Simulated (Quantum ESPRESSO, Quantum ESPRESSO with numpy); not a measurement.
# BP: band edges against volume, part 3 of 3

How do the gap and the masses of BP follow its volume? The cell was relaxed beforehand at this level; its volume lies 1.1 % under that of the starting entry.

Quantum ESPRESSO 7.5; DFT PBEsol, scalar-relativistic, plane waves, GBRV ultrasoft pseudopotentials.

So far, gap (eV): step 4 (band edges, V/V0 = 1) 1.11; step 10 (cell volume -4.0 %) 1.06; step 12 (cell volume +4.0 %) 1.17; step 14 (cell volume -6.0 %) 1.03; step 16 (cell volume +6.0 %) 1.19.

### Step 17. Cell, V/V0 = 0.91

The cell differs from the one that the last finished run ended in (a 3.259 → 3.098 Å, b 3.259 → 3.098 Å, c 3.259 → 3.098 Å).

Input file scf.in:

```
 &control
    calculation='scf',
    prefix='x',
    outdir='./tmp',
    pseudo_dir='./pseudo',
    tprnfor=.true.,
    tstress=.true.,
 /
 &system
    ibrav=0,
    nat=2,
    ntyp=2,
    ecutwfc=40.0,
    ecutrho=240.0,
    occupations='smearing',
    smearing='gaussian',
    degauss=0.001,
 /
 &electrons
    conv_thr=1.0d-10,
    mixing_beta=0.7,
    electron_maxstep=100,
 /
ATOMIC_SPECIES
 B      10.8100  B.upf
 P      30.9738  P.upf
CELL_PARAMETERS angstrom
     0.000000000    2.190397276    2.190397276
     2.190397276    0.000000000    2.190397276
     2.190397276    2.190397276    0.000000000
ATOMIC_POSITIONS crystal
 B      0.000000000   0.000000000   0.000000000
 P      0.750000000   0.750000000   0.750000000
K_POINTS automatic
 8 8 8 0 0 0
```

Command:

```console
> OMP_NUM_THREADS=1 mpirun -n 4 pw.x -nk 4 -in scf.in > scf.out
```

Log:

```text
[banner, memory and clock lines left out]
Program PWSCF v.7.5

     Message from routine setup:
     using ibrav=0 with symmetry is DISCOURAGED, use correct ibrav instead

     G-vector sticks info

     bravais-lattice index     =            0
     lattice parameter (alat)  =       5.8538  a.u.
     unit-cell volume          =     141.8389 (a.u.)^3
     number of atoms/cell      =            2
     number of atomic types    =            2
[...]
Total force =     0.000000     Total SCF correction =     0.000000

     Computing stress (Cartesian axis) and pressure

          total   stress  (Ry/bohr**3)                   (kbar)     P=      190.48
   0.00129482  -0.00000000  -0.00000000          190.48       -0.00       -0.00
   0.00000000   0.00129482  -0.00000000            0.00      190.48       -0.00
  -0.00000000  -0.00000000   0.00129482           -0.00       -0.00      190.48

     XML data file, charge density, pseudopotentials, collected wavefunctions
[key lines of the parts left out:]
!    total energy              =     -21.89214515 Ry
the Fermi energy is    10.8178 ev
convergence has been achieved in   8 iterations
```

Elapsed: 1.6 s, on 4 MPI ranks of Arm Neoverse V2, shared host; peak memory 0.17 GiB; 5.9 s of CPU time.

The pressure is 19.05 GPa.

The run ends at a pressure of 19.05 GPa.

### Step 18. Band edges, V/V0 = 0.91

Input file bands.in:

```
 &control
  verbosity = 'high'
    calculation='bands',
    prefix='x',
    outdir='./tmp',
    pseudo_dir='./pseudo',
 /
 &system
  nbnd = 12
    ibrav=0,
    nat=2,
    ntyp=2,
    ecutwfc=40.0,
    ecutrho=240.0,
    occupations='smearing',
    smearing='gaussian',
    degauss=0.001,
 /
 &electrons
  diago_full_acc = .true.
  diago_thr_init = 1.0d-9
    conv_thr=1.0d-10,
    mixing_beta=0.7,
    electron_maxstep=100,
 /
ATOMIC_SPECIES
 B      10.8100  B.upf
 P      30.9738  P.upf
CELL_PARAMETERS angstrom
     0.000000000    2.190397276    2.190397276
     2.190397276    0.000000000    2.190397276
     2.190397276    2.190397276    0.000000000
ATOMIC_POSITIONS crystal
 B      0.000000000   0.000000000   0.000000000
 P      0.750000000   0.750000000   0.750000000
K_POINTS crystal
 106
   0.000000000  0.431226346  0.431226346 1
   0.000000000  0.445170848  0.445170848 1
   0.013944502  0.431226346  0.445170848 1
   0.013944502  0.445170848  0.431226346 1
   0.009860252  0.441086598  0.450946850 1
  -0.009860252  0.441086598  0.431226346 1
   0.009860252  0.450946850  0.441086598 1
  -0.009860252  0.431226346  0.441086598 1
      [... 98 more points cut here ...]
```

Command:

```console
> OMP_NUM_THREADS=1 mpirun -n 4 pw.x -nk 4 -in bands.in > bands.out
```

Log:

```text
[banner, memory and clock lines left out]
Program PWSCF v.7.5

     Atomic positions and unit cell read from directory:
     ./tmp/x.save/

     Message from routine setup:
     using ibrav=0 with symmetry is DISCOURAGED, use correct ibrav instead

     G-vector sticks info

     bravais-lattice index     =            0
     lattice parameter (alat)  =       5.8538  a.u.
     unit-cell volume          =     141.8389 (a.u.)^3
     number of atoms/cell      =            2
     number of atomic types    =            2
     number of electrons       =         8.00
[...]
26.9889  27.4798  30.0086  30.0086

          k = 0.6098 0.0197-0.0000 (   618 PWs)   bands (ev):

    -1.2039   2.5292   6.2472   6.2528  11.6752  12.4776  23.0178  23.0609
    26.8614  27.3037  30.1430  30.2824

          k = 0.6098 0.0000 0.0197 (   618 PWs)   bands (ev):

    -1.2039   2.5292   6.2472   6.2528  11.6752  12.4776  23.0178  23.0609
    26.8614  27.3037  30.1430  30.2824

     [... levels at further points cut ...]
          k = 0.0085-0.0085-0.0085 (   609 PWs)   bands (ev):

    -5.7862  10.6465  10.6669  10.6669  14.2237  14.2237  14.2290  19.6766
    22.7215  22.9510  22.9510  26.7686

     XML data file, pseudopotentials, collected wavefunctions
```

Wall time 4.8 s (4 MPI ranks); peak memory 0.17 GiB; 19 s of CPU time.

Principal masses from central differences at 0.008 and 0.03 1/Å; none where several bands meet, where no mass tensor could be fitted or where the gap at the point is too small for a parabola; 0.04 and 0.08 1/Å away from Γ, extrapolated to zero step, since the plane-wave count jumps with k. Band extrema:

| band | point | k1 | k2 | k3 | valleys in the zone | degeneracy | E - E_VBM (eV) | direct gap there (eV) | m1 (m_e) | m2 (m_e) | m3 (m_e) | DOS mass of one valley (m_e) | conductivity mass (m_e) | non-parabolicity (1/eV) |
| --- | --- | --- | --- | --- | --- | --- | --- | --- | --- | --- | --- | --- | --- | --- |
| conduction | Γ-X 0.86 | 0 | 0.4312 | 0.4312 | 6 | 1 | 0.9753 | 5.382 | 0.222 | 0.222 | 1.56 | 0.425 | 0.311 | - |
| valence | Γ | 0 | 0 | 0 | 1 | 3 | 0 | 3.544 | - | - | - | - | - | - |

The gap is 0.975 eV, -140 meV against the first member of the series.

### Step 19. Cell, V/V0 = 0.88

The cell differs from the one that the last finished run ended in (a 3.098 → 3.063 Å, b 3.098 → 3.063 Å, c 3.098 → 3.063 Å).

scf.in: that of step 17 with these lines changed.

```diff
@@ -27,5 +27,5 @@
 CELL_PARAMETERS angstrom
-     0.000000000    2.190397276    2.190397276
-     2.190397276    0.000000000    2.190397276
-     2.190397276    2.190397276    0.000000000
+     0.000000000    2.166057514    2.166057514
+     2.166057514    0.000000000    2.166057514
+     2.166057514    2.166057514    0.000000000
 ATOMIC_POSITIONS crystal
```

Command:

```console
> OMP_NUM_THREADS=1 mpirun -n 4 pw.x -nk 4 -in scf.in > scf.out
```

Log:

```text
[banner, memory and clock lines left out]
Program PWSCF v.7.5

     Message from routine setup:
     using ibrav=0 with symmetry is DISCOURAGED, use correct ibrav instead

     G-vector sticks info

     bravais-lattice index     =            0
     lattice parameter (alat)  =       5.7887  a.u.
     unit-cell volume          =     137.1629 (a.u.)^3
     number of atoms/cell      =            2
     number of atomic types    =            2
[...]
Total force =     0.000000     Total SCF correction =     0.000000

     Computing stress (Cartesian axis) and pressure

          total   stress  (Ry/bohr**3)                   (kbar)     P=      274.68
   0.00186723  -0.00000000   0.00000000          274.68       -0.00        0.00
  -0.00000000   0.00186723   0.00000000           -0.00      274.68        0.00
   0.00000000   0.00000000   0.00186723            0.00        0.00      274.68

     XML data file, charge density, pseudopotentials, collected wavefunctions
[key lines of the parts left out:]
!    total energy              =     -21.88477312 Ry
the Fermi energy is    11.3517 ev
convergence has been achieved in   8 iterations
```

It took 1.6 s on 4 MPI ranks; peak memory 0.17 GiB.

The pressure is 27.47 GPa.

The run ends at a pressure of 27.47 GPa.

### Step 20. Band edges, V/V0 = 0.88

Input file bands.in:

```
 &control
  verbosity = 'high'
    calculation='bands',
    prefix='x',
    outdir='./tmp',
    pseudo_dir='./pseudo',
 /
 &system
  nbnd = 12
    ibrav=0,
    nat=2,
    ntyp=2,
    ecutwfc=40.0,
    ecutrho=240.0,
    occupations='smearing',
    smearing='gaussian',
    degauss=0.001,
 /
 &electrons
  diago_full_acc = .true.
  diago_thr_init = 1.0d-9
    conv_thr=1.0d-10,
    mixing_beta=0.7,
    electron_maxstep=100,
 /
ATOMIC_SPECIES
 B      10.8100  B.upf
 P      30.9738  P.upf
CELL_PARAMETERS angstrom
     0.000000000    2.166057514    2.166057514
     2.166057514    0.000000000    2.166057514
     2.166057514    2.166057514    0.000000000
ATOMIC_POSITIONS crystal
 B      0.000000000   0.000000000   0.000000000
 P      0.750000000   0.750000000   0.750000000
K_POINTS crystal
 106
   0.000000000  0.438938712  0.438938712 1
   0.000000000  0.452728262  0.452728262 1
   0.013789550  0.438938712  0.452728262 1
   0.013789550  0.452728262  0.438938712 1
   0.009750685  0.448689397  0.458440081 1
  -0.009750685  0.448689397  0.438938712 1
   0.009750685  0.458440081  0.448689397 1
  -0.009750685  0.438938712  0.448689397 1
      [... 98 more points cut here ...]
```

Command:

```console
> OMP_NUM_THREADS=1 mpirun -n 4 pw.x -nk 4 -in bands.in > bands.out
```

Log:

```text
[banner, memory and clock lines left out]
Program PWSCF v.7.5

     Atomic positions and unit cell read from directory:
     ./tmp/x.save/

     Message from routine setup:
     using ibrav=0 with symmetry is DISCOURAGED, use correct ibrav instead

     G-vector sticks info

     bravais-lattice index     =            0
     lattice parameter (alat)  =       5.7887  a.u.
     unit-cell volume          =     137.1629 (a.u.)^3
     number of atoms/cell      =            2
     number of atomic types    =            2
     number of electrons       =         8.00
[...]
27.9864  28.2709  30.7894  30.7894

          k = 0.6208 0.0195 0.0000 (   592 PWs)   bands (ev):

    -0.7473   2.7215   6.5966   6.6013  12.1147  12.8708  23.9417  23.9841
    27.8636  28.1036  30.9481  31.0589

          k = 0.6208 0.0000 0.0195 (   592 PWs)   bands (ev):

    -0.7473   2.7215   6.5966   6.6013  12.1147  12.8708  23.9417  23.9841
    27.8636  28.1036  30.9481  31.0589

     [... levels at further points cut ...]
          k = 0.0084-0.0084-0.0084 (   582 PWs)   bands (ev):

    -5.6116  11.1410  11.1613  11.1613  14.7887  14.7887  14.7942  20.7070
    23.4927  23.5511  23.5511  27.4628

     XML data file, pseudopotentials, collected wavefunctions
```

Wall time 4.6 s (4 MPI ranks); peak memory 0.17 GiB.

Principal masses from central differences at 0.008 and 0.03 1/Å; none where several bands meet, where no mass tensor could be fitted or where the gap at the point is too small for a parabola; 0.04 and 0.08 1/Å away from Γ, extrapolated to zero step, since the plane-wave count jumps with k. Band extrema:

| band | point | k1 | k2 | k3 | valleys in the zone | degeneracy | E - E_VBM (eV) | direct gap there (eV) | m1 (m_e) | m2 (m_e) | m3 (m_e) | DOS mass of one valley (m_e) | conductivity mass (m_e) | non-parabolicity (1/eV) |
| --- | --- | --- | --- | --- | --- | --- | --- | --- | --- | --- | --- | --- | --- | --- |
| conduction | Γ-X 0.88 | 0 | 0.4389 | 0.4389 | 6 | 1 | 0.9204 | 5.472 | 0.223 | 0.223 | 1.84 | 0.451 | 0.315 | - |
| valence | Γ | 0 | 0 | 0 | 1 | 3 | 0 | 3.614 | - | - | - | - | - | - |

The gap is 0.920 eV, -194 meV against the first member of the series.

### Step 21. The series

This step: DFT PBEsol, scalar-relativistic, plane waves, GBRV ultrasoft pseudopotentials (Quantum ESPRESSO with numpy post-processing).

Volume imposed; symmetry fixes shape and sites; hole masses are thermal values and scatter by a few per cent. Series, by row:

| V/V0 | strain of the first free axis | strain of the second free axis | pressure (GPa) | volume (Å³/atom) | gap (eV) | VBM | CBM | electron conductivity mass (m_e) | hole conductivity mass (m_e) |
| --- | --- | --- | --- | --- | --- | --- | --- | --- | --- |
| 0.88 | - | - | 27.47 | 10.16 | 0.9204 | Γ | Γ-X 0.88 | 0.315 | 0.368 |
| 0.91 | - | - | 19.05 | 10.51 | 0.9753 | Γ | Γ-X 0.86 | 0.311 | 0.368 |
| 0.94 | - | - | 11.77 | 10.86 | 1.026 | Γ | Γ-X 0.85 | 0.308 | 0.366 |
| 0.96 | - | - | 7.46 | 11.09 | 1.057 | Γ | Γ-X 0.84 | 0.307 | 0.364 |
| 0.98 | - | - | 3.55 | 11.32 | 1.086 | Γ | Γ-X 0.84 | 0.306 | 0.364 |
| 1 | - | - | 0 | 11.55 | 1.115 | Γ | Γ-X 0.83 | 0.307 | 0.363 |
| 1.02 | - | - | -3.23 | 11.78 | 1.142 | Γ | Γ-X 0.83 | 0.307 | 0.361 |
| 1.04 | - | - | -6.17 | 12.01 | 1.168 | Γ | Γ-X 0.82 | 0.307 | 0.362 |
| 1.06 | - | - | -8.83 | 12.24 | 1.193 | Γ | Γ-X 0.82 | 0.307 | 0.36 |

### Step 22. What came out

- V/V0 = 0.88: gap 0.920 eV, electron conductivity mass 0.315 mₑ, pressure 27.5 GPa
- V/V0 = 0.91: gap 0.975 eV, electron conductivity mass 0.311 mₑ, pressure 19.1 GPa
- V/V0 = 0.94: gap 1.026 eV, electron conductivity mass 0.308 mₑ, pressure 11.8 GPa
- V/V0 = 0.96: gap 1.057 eV, electron conductivity mass 0.307 mₑ, pressure 7.5 GPa
- V/V0 = 0.98: gap 1.086 eV, electron conductivity mass 0.306 mₑ, pressure 3.5 GPa
- V/V0 = 1: gap 1.115 eV, electron conductivity mass 0.307 mₑ, pressure 0.0 GPa
- V/V0 = 1.02: gap 1.142 eV, electron conductivity mass 0.307 mₑ, pressure -3.2 GPa
- V/V0 = 1.04: gap 1.168 eV, electron conductivity mass 0.307 mₑ, pressure -6.2 GPa
- V/V0 = 1.06: gap 1.193 eV, electron conductivity mass 0.307 mₑ, pressure -8.8 GPa

In words: A parabola through the 5 volumes nearest rest with the conduction minimum at Γ–X gives dE_g/dlnV = 1.39 eV at V/V0 = 1, and the pressures give a bulk modulus of 170 GPa there, so the gap moves by -8 meV/GPa. The structure type is kept, and no dislocations or phase changes relieve the strain. Masses in the series are curvatures where the edge is a single band and thermal averages where it is degenerate or crowded, so they are not all alike in kind. Semilocal functionals usually give gaps that are too small, and light masses that are too light along with them. Without spin–orbit coupling the valence top is threefold; the coupling would split off one band and change the heavy-hole masses.

[Launcher and loader lines and one remark on files are left out of these logs.]

[Logs are printed without paths, hosts, clocks, repeated set-up lines and the standing remarks that a program may print on its own settings, such as how far it seeks lower states.]

[Hosts, paths, dates, database ids (printed as entryN), source tags and the programs' standing remarks are cut or masked in the printed files.]
